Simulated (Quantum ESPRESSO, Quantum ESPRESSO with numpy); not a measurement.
# Carriers in ZrO2, part 7 of 9

Wanted: the gap, valleys, effective masses and constant-relaxation-time transport of ZrO2.

Quantum ESPRESSO 7.5; DFT PBEsol, scalar-relativistic, plane waves, GBRV ultrasoft pseudopotentials.

So far. Step 4 (Ground state): At this level the gap is 4.18 eV on the k-mesh of the self-consistent run, which can miss the band edges. Step 6 (Bands along a path): On this path the gap is indirect, 4.15 eV, with the valence top between Y and Γ and the conduction bottom at Γ. The least direct gap is 4.32 eV. The relaxed cell has a, b, c = 7.647, 3.424, 5.394 Å (conventional setting).

## (9) Curvature at the band edges

Central differences along 13 directions give the curvature at each extremum. Two step lengths are used, which the caption names.

Input file bands.in:

```
&control
  verbosity = 'high'
   calculation = 'bands'
   prefix = 'x'
   outdir = './tmp'
   pseudo_dir = './pseudo'
/
&system
  nbnd = 66
   ibrav = 0
   nat = 12
   ntyp = 2
   ecutwfc = 45.0
   ecutrho = 270.0
   occupations = 'fixed'
/
&electrons
  diago_full_acc = .true.
  diago_thr_init = 1.0d-9
   conv_thr = 1.0d-12
   mixing_beta = 0.7
   electron_maxstep = 100
/
ATOMIC_SPECIES
 Zr     91.2240  Zr.upf
 O      15.9990  O.upf
CELL_PARAMETERS angstrom
     7.646702894    0.000000000    0.000000000
     0.000000000    3.424032188    0.000000000
     0.000000000    0.000000000    5.393642289
ATOMIC_POSITIONS crystal
 Zr     0.830167346   0.250000000   0.143288057
 Zr     0.330167346   0.250000000   0.356711943
 Zr     0.669832654   0.750000000   0.643288057
 Zr     0.169832654   0.750000000   0.856711943
 O      0.109976775   0.250000000   0.108860274
 O      0.357373543   0.750000000   0.130415219
 O      0.857373543   0.750000000   0.369584781
 O      0.609976776   0.250000000   0.391139726
 O      0.390023225   0.750000000   0.608860274
 O      0.142626457   0.250000000   0.630415219
 O      0.642626457   0.250000000   0.869584781
 O      0.890023224   0.750000000   0.891139726
K_POINTS crystal
 212
   0.000000000  0.000000000  0.000000000 1
   0.009736085  0.000000000  0.000000000 1
   0.000000000  0.004359613  0.000000000 1
   0.000000000  0.000000000  0.006867399 1
   0.006884451  0.003082712  0.000000000 1
   0.006884451 -0.003082712  0.000000000 1
   0.006884451  0.000000000  0.004855984 1
   0.006884451  0.000000000 -0.004855984 1
      [... 204 more points cut here ...]
```

Launch:

```console
$ OMP_NUM_THREADS=1 mpirun -n 4 pw.x -nk 4 -in bands.in > bands.out
```

What it wrote:

```text
[banner, memory and clock lines left out]
Program PWSCF v.7.5

     Atomic positions and unit cell read from directory:
     ./tmp/x.save/

     Message from routine setup:
     using ibrav=0 with symmetry is DISCOURAGED, use correct ibrav instead

     G-vector sticks info

     bravais-lattice index     =            0
     lattice parameter (alat)  =      14.4502  a.u.
     unit-cell volume          =     952.9954 (a.u.)^3
     number of atoms/cell      =           12
     number of atomic types    =            2
     number of electrons       =        96.00
     number of Kohn-Sham states=           66
     kinetic-energy cutoff     =      45.0000  Ry
     charge density cutoff     =     270.0000  Ry
     Exchange-correlation= SLA  PW   PSX  PSC
                           (   1   4  10   8   0   0   0)

     celldm(1)=  14.450174  celldm(2)=   0.000000  celldm(3)=   0.000000
     celldm(4)=   0.000000  celldm(5)=   0.000000  celldm(6)=   0.000000

     crystal axes: (cart. coord. in units of alat)
               a(1) = (   1.000000   0.000000   0.000000 )
               a(2) = (   0.000000   0.447779   0.000000 )
               a(3) = (   0.000000   0.000000   0.705355 )

     reciprocal axes: (cart. coord. in units 2 pi/alat)
               b(1) = (  1.000000  0.000000  0.000000 )
               b(2) = (  0.000000  2.233245  0.000000 )
               b(3) = (  0.000000  0.000000  1.417725 )

     PseudoPot. # 1 for Zr read from file:
     ./pseudo/Zr.upf
     Pseudo is Ultrasoft + core correction, Zval = 12.0
     Using radial grid of  887 points,  6 beta functions with:
                l(1) =   0
                l(2) =   0
                l(3) =   1
                l(4) =   1
                l(5) =   2
                l(6) =   2
     Q(r) pseudized with  6 coefficients,  rinner =    1.200   1.200   1.200
                                                       1.200   1.200

     PseudoPot. # 2 for O  read from file:
     ./pseudo/O.upf
     Pseudo is Ultrasoft + core correction, Zval =  6.0
     Using radial grid of  737 points,  5 beta functions with:
                l(1) =   0
                l(2) =   0
                l(3) =   1
                l(4) =   1
                l(5) =   2
     Q(r) pseudized with  8 coefficients,  rinner =    0.900   0.900   0.900
                                                       0.900   0.900

     atomic species   valence    mass     pseudopotential
     Zr               12.00    91.22400     Zr( 1.00)
     O                 6.00    15.99900     O ( 1.00)

      8 Sym. Ops., with inversion, found ( 6 have fractional translation)

   Cartesian axes

     site n.     atom                  positions (alat units)
         1        Zr     tau(   1) = (   0.8301673   0.1119447   0.1010690  )
         2        Zr     tau(   2) = (   0.3301673   0.1119447   0.2516087  )
         3        Zr     tau(   3) = (   0.6698327   0.3358342   0.4537466  )
         4        Zr     tau(   4) = (   0.1698327   0.3358342   0.6042863  )
         5        O      tau(   5) = (   0.1099768   0.1119447   0.0767852  )
         6        O      tau(   6) = (   0.3573735   0.3358342   0.0919891  )
         7        O      tau(   7) = (   0.8573735   0.3358342   0.2606886  )
         8        O      tau(   8) = (   0.6099768   0.1119447   0.2758925  )
         9        O      tau(   9) = (   0.3900232   0.3358342   0.4294628  )
        10        O      tau(  10) = (   0.1426265   0.1119447   0.4446667  )
        11        O      tau(  11) = (   0.6426265   0.1119447   0.6133662  )
        12        O      tau(  12) = (   0.8900232   0.3358342   0.6285701  )

   Crystallographic axes

     site n.     atom                  positions (cryst. coord.)
         1        Zr     tau(   1) = (  0.8301673  0.2500000  0.1432881  )
         2        Zr     tau(   2) = (  0.3301673  0.2500000  0.3567119  )
         3        Zr     tau(   3) = (  0.6698327  0.7500000  0.6432881  )
         4        Zr     tau(   4) = (  0.1698327  0.7500000  0.8567119  )
         5        O      tau(   5) = (  0.1099768  0.2500000  0.1088603  )
         6        O      tau(   6) = (  0.3573735  0.7500000  0.1304152  )
         7        O      tau(   7) = (  0.8573735  0.7500000  0.3695848  )
         8        O      tau(   8) = (  0.6099768  0.2500000  0.3911397  )
         9        O      tau(   9) = (  0.3900232  0.7500000  0.6088603  )
        10        O      tau(  10) = (  0.1426265  0.2500000  0.6304152  )
        11        O      tau(  11) = (  0.6426265  0.2500000  0.8695848  )
        12        O      tau(  12) = (  0.8900232  0.7500000  0.8911397  )

     number of k points=   212
                       cart. coord. in units 2pi/alat
        k(    1) = (   0.0000000   0.0000000   0.0000000), wk =   0.0094340
        k(    2) = (   0.0097361   0.0000000   0.0000000), wk =   0.0094340
        k(    3) = (   0.0000000   0.0097361   0.0000000), wk =   0.0094340
        k(    4) = (   0.0000000   0.0000000   0.0097361), wk =   0.0094340
        k(    5) = (   0.0068845   0.0068845   0.0000000), wk =   0.0094340
        k(    6) = (   0.0068845  -0.0068845   0.0000000), wk =   0.0094340
        [...]

                       cryst. coord.
        k(    1) = (   0.0000000   0.0000000   0.0000000), wk =   0.0094340
        k(    2) = (   0.0097361   0.0000000   0.0000000), wk =   0.0094340
        k(    3) = (   0.0000000   0.0043596   0.0000000), wk =   0.0094340
        k(    4) = (   0.0000000   0.0000000   0.0068674), wk =   0.0094340
        k(    5) = (   0.0068845   0.0030827   0.0000000), wk =   0.0094340
        k(    6) = (   0.0068845  -0.0030827   0.0000000), wk =   0.0094340
        [...]

     Dense  grid:    71387 G-vectors     FFT dimensions: (  80,  36,  54)

     Smooth grid:    38849 G-vectors     FFT dimensions: (  64,  30,  48)

     Dynamical RAM for                 wfc:       4.89 MB

     Dynamical RAM for     wfc (w. buffer):       4.89 MB

     Dynamical RAM for           str. fact:       2.18 MB

     Dynamical RAM for           local pot:       0.00 MB

     Dynamical RAM for          nlocal pot:      13.05 MB

     Dynamical RAM for                qrad:       2.64 MB

     Dynamical RAM for          rho,v,vnew:       6.83 MB

     Dynamical RAM for           G-vectors:       4.38 MB

     Dynamical RAM for          h,s,v(r/c):       0.80 MB

     Dynamical RAM for          <psi|beta>:       0.18 MB

     Dynamical RAM for                 psi:       9.78 MB

     Dynamical RAM for                hpsi:       9.78 MB

     Dynamical RAM for                spsi:       9.78 MB

     Dynamical RAM for      wfcinit/wfcrot:       9.88 MB

     Dynamical RAM for           addusdens:      53.64 MB

     Check: negative core charge=   -0.000003

     The potential is recalculated from file :
     ./tmp/x.save/charge-density

     negative rho (up, down):  2.616E-01 0.000E+00
     Starting wfcs are   84 randomized atomic wfcs

     Band Structure Calculation
     Davidson diagonalization with overlap

     Computing kpt #:     1  of    53 on this pool

     Computing kpt #:     2  of    53 on this pool

     Computing kpt #:     3  of    53 on this pool

     Computing kpt #:     4  of    53 on this pool

     Computing kpt #:     5  of    53 on this pool

     Computing kpt #:     6  of    53 on this pool

     Computing kpt #:     7  of    53 on this pool

     Computing kpt #:     8  of    53 on this pool

     Computing kpt #:     9  of    53 on this pool

     Computing kpt #:    10  of    53 on this pool

     Computing kpt #:    11  of    53 on this pool

     Computing kpt #:    12  of    53 on this pool

     Computing kpt #:    13  of    53 on this pool

     Computing kpt #:    14  of    53 on this pool

     Computing kpt #:    15  of    53 on this pool

     Computing kpt #:    16  of    53 on this pool

[...]
Computing kpt #:    46  of    53 on this pool

     Computing kpt #:    47  of    53 on this pool

     Computing kpt #:    48  of    53 on this pool

     Computing kpt #:    49  of    53 on this pool

     Computing kpt #:    50  of    53 on this pool

     Computing kpt #:    51  of    53 on this pool

     Computing kpt #:    52  of    53 on this pool

     Computing kpt #:    53  of    53 on this pool

     ethr =  1.00E-09,  avg # of iterations = 27.3

     End of band structure calculation

          k = 0.0000 0.0000 0.0000 (  4831 PWs)   bands (ev):

   -36.9813 -36.9524 -36.9138 -36.8942 -15.7500 -15.6803 -15.4028 -15.2275
   -15.1964 -15.0279 -14.9714 -14.9662 -14.9028 -14.8758 -14.8634 -14.8260
    -7.1607  -6.2950  -6.0125  -5.6477  -5.5126  -5.4022  -5.1107  -5.0058
     5.3905   5.5170   5.7704   5.9104   6.1410   6.1652   6.1892   7.0536
     7.6990   7.8519   7.9094   7.9532   8.0060   8.2369   8.3958   8.7238
     9.2528   9.4302   9.4672   9.6174   9.6188   9.6456   9.6695   9.9436
    14.3533  14.7771  14.8414  15.0596  15.1186  15.1945  16.0269  16.3414
    16.7625  16.8330  16.9237  17.0502  17.4926  17.6069  17.9825  18.3114
    18.3338  18.7889

          k = 0.0097 0.0000 0.0000 (  4831 PWs)   bands (ev):

   -36.9813 -36.9524 -36.9138 -36.8942 -15.7500 -15.6803 -15.4028 -15.2275
   -15.1963 -15.0279 -14.9715 -14.9662 -14.9028 -14.8758 -14.8634 -14.8260
    -7.1605  -6.2952  -6.0125  -5.6478  -5.5125  -5.4022  -5.1107  -5.0058
     5.3907   5.5173   5.7705   5.9104   6.1409   6.1652   6.1892   7.0533
     7.6967   7.8519   7.9118   7.9526   8.0059   8.2370   8.3958   8.7241
     9.2530   9.4304   9.4673   9.6172   9.6182   9.6459   9.6695   9.9435
    14.3535  14.7770  14.8417  15.0596  15.1188  15.1943  16.0271  16.3413
    16.7627  16.8334  16.9235  17.0501  17.4931  17.6068  17.9818  18.3114
    18.3338  18.7889

          k = 0.0000 0.0097 0.0000 (  4831 PWs)   bands (ev):

[...]
18.3339  18.7895

          k = 0.0000 0.0000 0.0097 (  4835 PWs)   bands (ev):

[...]
18.3341  18.7885

     [... levels at further points cut ...]
          k =-0.4438 0.4476-0.7651 (  4857 PWs)   bands (ev):

   -36.9361 -36.9349 -36.9156 -36.9146 -15.4968 -15.4829 -15.4412 -15.4256
   -15.3006 -15.2937 -15.0925 -15.0864 -14.9374 -14.9347 -14.9186 -14.9137
    -6.1602  -6.1292  -5.8313  -5.8190  -5.5917  -5.5768  -5.3337  -5.3225
     6.0087   6.0255   6.1887   6.2089   6.7669   6.8182   6.8740   6.9188
     7.3286   7.3616   7.4143   7.4877   8.2103   8.2232   8.5228   8.5639
     8.6207   8.6779   8.8210   8.8650   9.4930   9.5105  10.0343  10.0375
    14.6118  14.6268  15.0106  15.0396  15.6586  15.6705  15.9229  15.9455
    16.9539  16.9623  17.1931  17.1974  18.0348  18.0643  18.4230  18.4443
    18.7340  18.7707

     XML data file, pseudopotentials, collected wavefunctions
```

Run time: 4.3 min. Hardware: 4 MPI ranks of Arm Neoverse V1, shared host; peak memory 0.11 GiB.

This step gave:

* gap: 4.146 eV
* least direct gap at the extrema: 4.337 eV

Principal masses from central differences at 0.008 and 0.03 1/Å; none where several bands meet, where no mass tensor could be fitted or where the gap at the point is too small for a parabola; 0.04 and 0.08 1/Å away from Γ, extrapolated to zero step, since the plane-wave count jumps with k. Band extrema:

```
      band             point    k1      k2      k3  valleys in the zone  degeneracy  E - E_VBM (eV)  direct gap there (eV)  m1 (m_e)  m2 (m_e)  m3 (m_e)  DOS mass of one valley (m_e)  conductivity mass (m_e)  non-parabolicity (1/eV)
conduction                 Γ     0       0       0                    1           1           4.146                   4.41      1.06      1.47      3.65                          1.79                     1.58                        -
conduction      (0,0.29,0.4)     0  0.2863  0.4034                    4           1           4.242                  4.639      1.87       5.9      39.6                          7.58                     4.11                        -
   valence          Γ-Y 0.77     0  0.3871       0                    2           1               0                  4.337      1.26       3.2       4.4                          2.61                     2.26                        -
   valence  (-0.5,0.23,-0.5)  -0.5  0.2256    -0.5                    2           2         -0.1594                  4.542         -         -         -                             -                        -                        -
```

Cartesian directions of the cell. Directional masses, by row:

```
      band             point  branch from the edge  offset from the edge (eV)  m along 100 (m_e)  m along 010 (m_e)  m along 001 (m_e)  m along 110 (m_e)  m along 101 (m_e)  m along 011 (m_e)  m along 111 (m_e)
conduction                 Γ                     1                          0               1.47               3.62               1.06                2.1               1.23               1.64               1.58
conduction      (0,0.29,0.4)                     1                          0               36.5               1.87                5.8               3.58               10.3               3.06               4.44
conduction      (0,0.29,0.4)                     2                     0.0524                1.1               1.91               2.22               1.39               1.47               2.61               1.79
   valence          Γ-Y 0.77                     1                          0                3.2               1.26                4.4               1.81               3.71               1.97               2.26
   valence  (-0.5,0.23,-0.5)                     1                          0                1.2               2.23               9.01               1.56               3.29               3.58               2.84
   valence  (-0.5,0.23,-0.5)                     2                          0                1.2               2.23               9.01               1.56               1.57               3.58               1.74
```

The refined gap is 4.146 eV, 31 meV under the value on the ground-state mesh, which misses an extremum.

## (10) Boltzmann transport at constant relaxation time

Boltzmann transport with one relaxation time: doping only moves the chemical potential, and τ drops out of the Seebeck and Hall coefficients.

This step: DFT PBEsol, scalar-relativistic, plane waves, GBRV ultrasoft pseudopotentials (Quantum ESPRESSO with numpy post-processing).

This step gave:

```yaml
hole_density_of_states_mass_at_300_k: 4.33 m_e, all valleys
electron_density_of_states_mass_at_300_k: 2.82 m_e, all valleys; rough where light
gap_used: 4.146 eV
```

[end of part 7 of 9]

[Launcher and loader lines and one remark on files are left out of these logs.]

[Logs are printed without paths, hosts, clocks, repeated set-up lines and the standing remarks that a program may print on its own settings, such as how far it seeks lower states.]

[Hosts, paths, dates, database ids (printed as entryN), source tags and the programs' standing remarks are cut or masked in the printed files.]
